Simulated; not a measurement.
# Be_Al (0) in a 64-atom cell of AlP (F-43m), part 2 of 3

How does the lattice of AlP (F-43m) respond to Be_Al at charge 0, and which states lie at the filling edge? The model is a cell of 64 host atoms with 1 Al taken out and 1 Be put in.

Plane-wave PAW DFT, PBE; relaxation and single points of a defect supercell.

So far: The starting structure; Geometry, PBE.

## 3. Single point on the relaxed structure

Level of this step: plane-wave PAW DFT, PBE; single point of a neutral defect supercell on the structure relaxed with PBE.

The relaxed structure is kept and the sampling changed to a 2×2×2 shifted mesh. This run also reports how far each state near the gap is spread, and the spin density at the nuclei.

The sampling is now a 2×2×2 shifted mesh.

File q0_M1.point/input.yaml:

```yaml
crystal:
  checkpoint: "../q0_M1.relax_smeared.run"
  host: checkpoint
basis:
  ecutwfc: 420
  xc_grid: 2
hamiltonian:
  xc: pbe
kpoints:
  mp_grid: { grid: [2, 2, 2], shift: [0.5, 0.5, 0.5] }
magnetization:
  spin_polarized: true
  initial_magnetization: 1
  spin_locking: { lock_magnetization: hard }
scf:
  occupations: { method: fermi_dirac, width: 0.01 }
  max_iter: 60
output:
  forces: true
  eigenvalues: true
  charged_corrections:
    epsilon: 8.12
    static_epsilon: 10.38
    defect_position: [0.5, 0.5, 0.5]
  eigenstates: { localisation: true }
  populations: true
  efg: {}
  band_densities: [{ bands: [v1, v1] }, { bands: [c1, c1] }]
  write_density: true
  write_potential: true
  volumetric_format: npy
checkpoint:
  read: "../q0_M1.relax_smeared.run"
  write: "../q0_M1.point.run"
  compress: false
  write_wavefunctions: false
  write_every: 100000
```

Started as:

```
> dft run input.yaml --threads 4 --pin off --max-ram 9420MiB --backend cpu --events-out ev --progress --plain --runs-dir out
```

Numbers of over 12 decimals in the logs are rounded to 6 here.

Output:

```text
[...]
Warning: the atoms were moved onto the symmetric positions of the space group found under crystal.symmetry.tolerance 1.0e-5 (fractional; [...]
Warning: checkpoint.read: the run can stay near the saved state's solution: 59 site(s) moved relative to the saved geometry (max |Δs| = 6.176e-6 fractional); [...]
crystal.checkpoint: the structure is that of <dir>, a `relax` run, at its step 14: its result, under pbe at a charge of 0 e; 64 atoms read, 0 with a starting moment; crystal.structure_sha256 for this input is
[...]
Crystal: 64 atoms, lattice volume = 1336.132 Å³
Basis set: ecut = 420 eV, 26001 PW (Γ), exchange–correlation on 150×150×150 points (8 copies of the dense FFT grid, shifted against one another)
Bands: 192, of which v1, the nominal top of the filled ones, is band 128 counted from 1 (127 counted from 0)
Symmetry: 2 space group operations
[...]
k-points: 3 of 8 (time reversal used)
[...]
Starting moments: Σ|m| = 1 μB on 64 of 64 sites; this step starts from the density that it was given
[...]
iter 1 solved again at ethr=3.36e-5 eV; its pass at ethr=3.10e-3 eV (dr2=8.57e-2 eV) is discarded
SCF iter   1: F=—  HF=-40975.731935 eV  |F-HF|=—  |Δ(HF+E_count)|=         —  Δρ=9.86e-4 (↑9.00e-4 ↓9.86e-4)  dr2=8.61e-2  dr2_m=6.49e-4  M=1.000 μB ∫|m|=1.042 μB  β_m=0.30  ethr=3.36e-5  ⟨swp⟩=8.7  Hψ=9556  notcnv=0  defer=6
[...]
spin=Collinear: Resta preconditioning applied to the charge; magnetization (m = ρ↑ − ρ↓) channel mixes plain (no charge-response kernel on spin).
SCF iter   2: F=—  HF=-40975.717723 eV  |F-HF|=—  |Δ(HF+E_count)|=   1.42e-2  Δρ=6.94e-4 (↑6.22e-4 ↓6.94e-4)  dr2=4.00e-2  dr2_m=3.50e-4  M=1.000 μB ∫|m|=1.043 μB  β_m=0.62  ethr=3.36e-5  ⟨swp⟩=2.0  Hψ=1163  notcnv=0
[...]
SCF iter   8: F=-40975.710460 eV  HF=-40975.710460 eV  |F-HF|=3.64e-11  |Δ(HF+E_count)|=   3.20e-8  Δρ=1.96e-7 (↑1.95e-7 ↓1.96e-7)  dr2=3.81e-9  dr2_m=4.27e-11  M=1.000 μB ∫|m|=1.034 μB  ethr=3.92e-11  ⟨swp⟩=15.5  Hψ=8814  notcnv=0
SCF 1 converged in 8 iterations: F = -40975.710460 eV  dr2 = 3.81e-9
[...]
SCF converged after 8 iterations
Stability checked in part: among states of this total moment the steps that led to this state did not find it unstable. No probe was made; neither looks for a lower state of another moment (fixed_total_moment; see scf.lower_state_search)
Magnetization: 1.0000 μB (128.0000 up, 127.0000 down)
Absolute magnetization: 1.0350 μB (∫|ρ↑−ρ↓|, with the PAW one-centre terms)
[...]
Per-site moments (μB) at R_I (Å): [(0.00183567, 0.983083), (0.00150331, 0.982460), (0.00150215, 0.982422), [... 61 left out ...]
Free energy (F): -40975.710460 eV
[...]
Internal energy: -40975.702710 eV  (E = F + TS)
E sigma→0 (E₀):  -40975.706585 eV
Entropy (-TS):   -0.007750 eV (-0.121 meV/atom)
Fermi energy:    4.641367 (↑ 5.730942, ↓ 4.641367) eV
[...]
--- Forces (eV/Å), atoms counted from 1 ---
  atom   1  Al    -0.01855985    -0.01883608     0.01883608
  atom   2  Al    -0.01477325    -0.02555121     0.02555121
  [... 5 atoms left out ...]
  atom   8  P      0.06272112     0.06281197    -0.06281197
  [... 3 atoms left out ...]
  atom  12  Al    -0.03754972    -0.01728433     0.03739977
  [... 14 atoms left out ...]
  atom  27  Al    -0.03881291    -0.00468118     0.02939681
  [... 3 atoms left out ...]
  atom  31  P      0.05966845    -0.00031953     0.00031953
  [... 2 atoms left out ...]
  atom  34  Al    -0.01711711    -0.03775774     0.03775774
  [... 7 atoms left out ...]
  atom  42  Al    -0.02965541    -0.00424713     0.03915444
  [... 1 atom left out ...]
  atom  44  Al    -0.00471335    -0.02904629     0.03969658
  [... 1 atom left out ...]
  atom  46  P     -0.00004999     0.00039614    -0.05885608
  [... 6 atoms left out ...]
  atom  53  P     -0.00004999     0.05885608    -0.00039614
  [... 3 atoms left out ...]
  atom  57  Be    -0.04006990    -0.03833835     0.03833835
  [... 7 atoms left out ...]
  max |Σ_I F_I| component: 5.51e-6 eV/Å
--- PAW observables at the nuclei: V_zz in 10²¹ V/m², potentials from the cell's mean, atoms counted from 1 ---
  [... 14 lines on atoms farther from the defect left out ...]
  atom   8  P  V_zz =    -0.285303   η = 0.0089   by run symmetry: allowed
            electrostatic potential = -1493.008594 V   contact ρ = 16018.376092 e/Å³   contact ρ_s (e/Å³): all electrons +0.060282, valence +0.041327
  [... 6 lines on atoms farther from the defect left out ...]
  atom  12  Al V_zz =    -0.695874   η = 0.7610   by run symmetry: allowed
[...]
atom  27  Al V_zz =    -0.735420   η = 0.3662   by run symmetry: allowed
[...]
atom  31  P  V_zz =    -1.724350   η = 0.5205   by run symmetry: allowed
[...]
atom  34  Al V_zz =    -0.695678   η = 0.7609   by run symmetry: allowed
[...]
atom  42  Al V_zz =    -0.735845   η = 0.3649   by run symmetry: allowed
[...]
atom  44  Al V_zz =    -0.734909   η = 0.3677   by run symmetry: allowed
[...]
atom  46  P  V_zz =    -1.729383   η = 0.5175   by run symmetry: allowed
[...]
atom  53  P  V_zz =    -1.729383   η = 0.5175   by run symmetry: allowed
[...]
atom  57  Be V_zz =    +0.088691   η = 0.0089   by run symmetry: allowed
[...]
--- Band table (eV; the first three rows and the last of 6) ---
[...]
[... further k-points left out ...]
--- Löwdin populations: 64 sites ---
  site symbol       q [e]    m [muB]
     0     Al      2.6059     0.0007
     1     Al      2.6076    -0.0002
  [... 5 atoms left out ...]
     7      P      5.5233     0.0742
  [... 3 atoms left out ...]
    11     Al      2.6126    -0.0010
  [... 14 atoms left out ...]
    26     Al      2.6117    -0.0004
  [... 3 atoms left out ...]
    30      P      5.5442     0.0481
  [... 2 atoms left out ...]
    33     Al      2.6126    -0.0010
  [... 7 atoms left out ...]
    41     Al      2.6116    -0.0004
  [... 1 atom left out ...]
    43     Al      2.6117    -0.0004
  [... 1 atom left out ...]
    45      P      5.5444     0.0480
  [... 6 atoms left out ...]
    52      P      5.5444     0.0480
  [... 3 atoms left out ...]
    56     Be      0.6202    -0.0010
  [... 7 atoms left out ...]
  spilling = 0.008486 (of n_electrons = 255.000000)
--- Band densities, each state counted as filled ---
  window                                       electrons  max residual (eV)  cut levels
  bands: [v1, v1]                    1.000000 + 1.000000             7.7e-8           2
  bands: [c1, c1]                    1.000000 + 1.000000             1.4e-4           2
```

Run time: 2.3 min. Hardware: 4 threads of Arm Neoverse V2, shared host; peak memory 4.8 GiB.

In the SCF lines HF is the Harris–Foulkes energy and dr2 the Hartree energy of the density residual, in eV; the loop may stop once dr2 is under the threshold and the program's other checks hold. Hψ counts applications of the Hamiltonian.

Under PBE at a 2×2×2 shifted mesh the largest force component on this structure is 0.06 eV/Å.

States next to the filling edge at the first k-point, on the run's own zero (eigenstates.tsv). The participation number counts the atoms that a state is spread over, of 64; bands count from 0.

```tsv
spin	band	energy (eV)	occupation	participation	largest share on	share
down	122	4.154	1.00	22.5	P8	0.15
down	123	4.307	1.00	44.2	P16	0.04
down	124	4.343	1.00	41.9	P8	0.05
down	125	4.343	1.00	41.9	P31	0.06
down	126	4.630	0.76	47.1	P46	0.05
down	127	4.630	0.76	47.0	P31	0.05
down	128	6.842	0.00	60.6	Al10	0.02
down	129	6.842	0.00	60.6	Al35	0.02
down	130	6.847	0.00	60.4	Al1	0.02
down	131	7.511	0.00	61.1	Al33	0.02
down	132	7.511	0.00	61.1	Al9	0.02
up	122	4.101	1.00	24.0	P8	0.14
up	123	4.291	1.00	44.2	P16	0.04
up	124	4.324	1.00	42.2	P46	0.05
up	125	4.324	1.00	42.2	P31	0.06
up	126	4.610	1.00	47.4	P46	0.04
up	127	4.611	1.00	47.4	P31	0.05
up	128	6.836	0.00	60.6	Al10	0.02
up	129	6.836	0.00	60.6	Al35	0.02
up	130	6.841	0.00	60.4	Al1	0.02
up	131	7.505	0.00	61.1	Al33	0.02
up	132	7.505	0.00	61.1	Al9	0.02
```

Valence electrons by atom (Löwdin), nearest atoms first, with the excess over far atoms of the same element, which can also hold differences between inequivalent host sites (the log counts sites from 0):

```tsv
atom	distance from the centre (Å)	electrons	excess
Be57	0.03	0.620	-
P46	2.23	5.544	0.216
P31	2.24	5.544	0.216
P53	2.24	5.544	0.216
P8	2.24	5.523	0.195
Al12	3.83	2.613	0.006
Al42	3.83	2.612	0.005
Al34	3.83	2.613	0.006
```

The atoms' spheres hold 0.57 of the 1 μB, none over 0.04 μB.

Isotropic hyperfine couplings from the contact spin densities (Fermi contact term with core polarisation, no dipolar part), the largest:

```tsv
atom	isotope	distance from the centre (Å)	contact spin density (e/Å³)	A (MHz)
P8	31P	2.24	0.0603	16.2
P31	31P	2.24	0.0235	6.3
P46	31P	2.23	0.0234	6.3
P53	31P	2.24	0.0234	6.3
Al12	27Al	3.83	-0.0316	-5.5
Al19	27Al	3.84	-0.0316	-5.5
Al34	27Al	3.83	-0.0316	-5.5
Al27	27Al	3.84	-0.0277	-4.8
Al28	27Al	3.85	-0.0277	-4.8
Al42	27Al	3.83	-0.0277	-4.8
```

Spin density in the ac plane at fractional y = 0.500, through the centre, with atoms of Al and Be within 0.45 Å of it.

Ten even steps from '0' (-0.08 × 1e-3 e/Å³) to '9' (4.14 × 1e-3 e/Å³), each cell a mean:
```
0000000000000100000000000000110
0001000000012210001100000001221
0011110000112210011210000011210
0011110000011100001211000011100
0000000000000000000000000100000
0000000000000000000000000000000
0000010000000000000122100000000
0001221001221000001355300011000
0001221001343210001344200111100
0001110001244321122221000012110
0000000000112112332100000001000
0000000000000111232000000000000
0000000000014663122100000000000
0001000000148973023210000011220
0011110000257851024431000012210
0011110000123310013432000011100
0000000000000000001211000000000
0000000000000000000000000000000
0000111000000000000001000000000
0001232100110000000122100111000
0001232000111000001222100111100
0001110000111100001111000011100
0000000000000000000000000000000
0000000000000000000000000000000
```
Columns run along a (11.0 Å), rows up along c (11.0 Å). Atoms in or near the plane, at fractional coordinates: Al at (0.00, 0.00), Al at (0.25, 0.25), Al at (0.00, 0.50), Al at (0.25, 0.75), Al at (0.50, 0.00), Al at (0.75, 0.25), Be at (0.50, 0.50), Al at (0.75, 0.75).

Electrostatic potential energy in the ac plane at fractional y = 0.500, through the centre, with atoms of Al and Be within 0.45 Å of it. With pseudopotentials it is smooth inside the atoms' cores, unlike the true potential.

Ten even steps from '_' (-13 eV) to '@' (10 eV), each cell a mean:
```
--..::**%%@@@@@@@@@@@@%%##::..--::__==%%@@@@@@@@@@@@@@%%++__::
..--**%%@@@@@@@@@@@@@@@@%%**--..::==##%%@@@@@@@@@@@@@@%%##==::
####%%%%%%@@@@@@@@@@@@%%%%%%######%%%%%%@@@@@@@@@@@@@@%%%%%%##
@@@@@@@@%%%%##**++**%%%%@@@@@@@@@@@@@@%%%%##**++**##%%%%@@@@@@
@@@@@@@@%%**::......++%%@@@@@@@@@@@@@@%%##--......==##%%@@@@@@
@@@@@@@@%%--__==++..::##@@@@@@@@@@@@@@%%++__--++::..**%%@@@@@@
@@@@@@@@%%==__--==..::##@@@@@@@@@@@@@@%%++..::==::..**%%@@@@@@
@@@@@@@@%%**--....::**%%@@@@@@@@@@@@@@%%##==::..::++##%%@@@@@@
%%@@@@@@%%%%########%%%%%%@@@@@@@@@@@@%%%%%%######%%%%%%@@@@%%
++**##%%%%@@@@@@@@@@@@@@%%%%%%####%%%%%%@@@@@@@@@@@@@@%%%%##++
....==##@@@@@@@@@@@@@@@@%%##==..::++%%@@@@@@@@@@@@@@@@%%**::..
++::..**%%@@@@@@@@@@@@@@%%++______..##@@@@@@@@@@@@@@@@%%==__==
--..::**%%@@@@@@@@@@@@@@%%**..____--##@@@@@@@@@@@@@@@@%%++..::
..--**%%@@@@@@@@@@@@@@@@%%%%**==++##%%@@@@@@@@@@@@@@@@%%##==::
####%%%%%%@@@@%%%%%%%%%%%%@@@@%%%%@@%%%%%%@@%%%%%%@@@@%%%%%%##
@@@@@@@@%%%%**++==**##%%%%@@@@@@@@@@@@%%%%##++==++##%%%%@@@@@@
@@@@@@@@%%++........==##@@@@@@@@@@@@@@%%**::......--##%%@@@@@@
@@@@@@@@%%--__==++..::##@@@@@@@@@@@@@@%%++__--++--__**%%@@@@@@
@@@@@@@@%%==__::--__--##@@@@@@@@@@@@@@%%**....--....**%%@@@@@@
@@@@@@@@%%##==::::--**%%@@@@@@@@@@@@@@%%##++::::--++%%%%@@@@@@
%%@@@@%%%%%%%%####%%%%%%@@@@@@%%%%@@@@%%%%%%######%%%%%%@@@@%%
++**##%%%%@@@@@@@@@@@@@@%%##**++++##%%%%@@@@@@@@@@@@@@%%%%##++
....==##%%@@@@@@@@@@@@@@##==......::**%%@@@@@@@@@@@@@@%%**::__
++::..**%%@@@@@@@@@@@@%%**....++==__==%%@@@@@@@@@@@@@@%%==__==
```
Columns run along a (11.0 Å; values clipped at the 3rd and 97th percentile), rows up along c (11.0 Å). Atoms in or near the plane, at fractional coordinates: Al at (0.00, 0.00), Al at (0.25, 0.25), Al at (0.00, 0.50), Al at (0.25, 0.75), Al at (0.50, 0.00), Al at (0.75, 0.25), Be at (0.50, 0.50), Al at (0.75, 0.75).

Valence density in the ac plane at fractional y = 0.500, through the centre, with atoms of Al and Be within 0.45 Å of it. It is the smooth field of the valence electrons, not physical close to the nuclei.

Ten even steps from '_' (0.02 e/Å³) to '@' (0.23 e/Å³), each cell a mean:
```
::==##**==..________..==**##++::--**##++::..______..::++##**--
**%%@@##++--........--++##@@%%**##@@%%**==::......::==**%%@@##
++**######++==----==**######**++**######**++------++**######**
::--==**##%%##**##%%%%%%**==--::::--++##%%%%##**##%%%%##++--::
__..::==**%%%%++++%%@@##==::..____..--++%%@@**++**%%##++--..__
____..::++##++::::==##**--..________::==##**--::--****==::____
____..--++%%**--::++%%**--..______..::++####--::==####==::____
....--++##@@%%##**%%@@%%++--::....::==##@@@@##**##@@%%**--::..
--==++########****##%%%%%%**==----++##%%@@%%******######**==--
**##%%%%**++--::::--++##%%%%##**##%%@@%%**==--::::==++##%%%%##
++##@@##++::..____..--++##@@@@%%%%@@%%**==::..__....--**%%%%++
::--##**--..________..--**%%##--++%%##++::..________::++##++::
::==##**==..________::==**%%%%++**@@##++--..______..::++##**--
**%%@@##++--::....::==**%%@@%%%%%%@@%%##++--......::==**%%@@##
++**######**==--==++##%%%%##**++++##%%%%##++==--==++**######**
::--==**##%%%%####%%@@@@##++--::::==**%%@@@@%%####%%%%##++--::
__..::==**%%%%++==##@@##++::..____..--**%%@@**==**@@%%++--..__
____..::++##++::::--##**--..________::==##**::::--**##==::____
____..--++%%**----++%%**--..______..::==####==--==####==::____
....--==##%%%%####%%@@##++--......::==**%%@@%%**##%%##++--::..
--==++######**++++**####**++==----++**######**++++**####**==--
**##%%%%**==--::::--==**##%%######%%%%##++==::::::--++##%%%%##
++##@@##++::..____..::==##%%##++++%%%%**--..______..--**%%%%++
::--##**--..________..--**##--::::++##++::..________::++##++::
```
Columns run along a (11.0 Å), rows up along c (11.0 Å). Atoms in or near the plane, at fractional coordinates: Al at (0.00, 0.00), Al at (0.25, 0.25), Al at (0.00, 0.50), Al at (0.25, 0.75), Al at (0.50, 0.00), Al at (0.75, 0.25), Be at (0.50, 0.50), Al at (0.75, 0.75).

[end of part 2 of 3]

[Logs are printed without paths, hosts, clocks, repeated set-up lines and the standing remarks that a program may print on its own settings, such as how far it seeks lower states.]

[Hosts, paths, dates, database ids (printed as entryN), source tags and the programs' standing remarks are cut or masked in the printed files.]

[A defect's name tells the site on which it was built; relaxed atoms can leave that site.]

[For some hosts the program warned that the k-mesh of the response run may be too coarse for force constants and the static dielectric constant; such warnings are not shown here.]
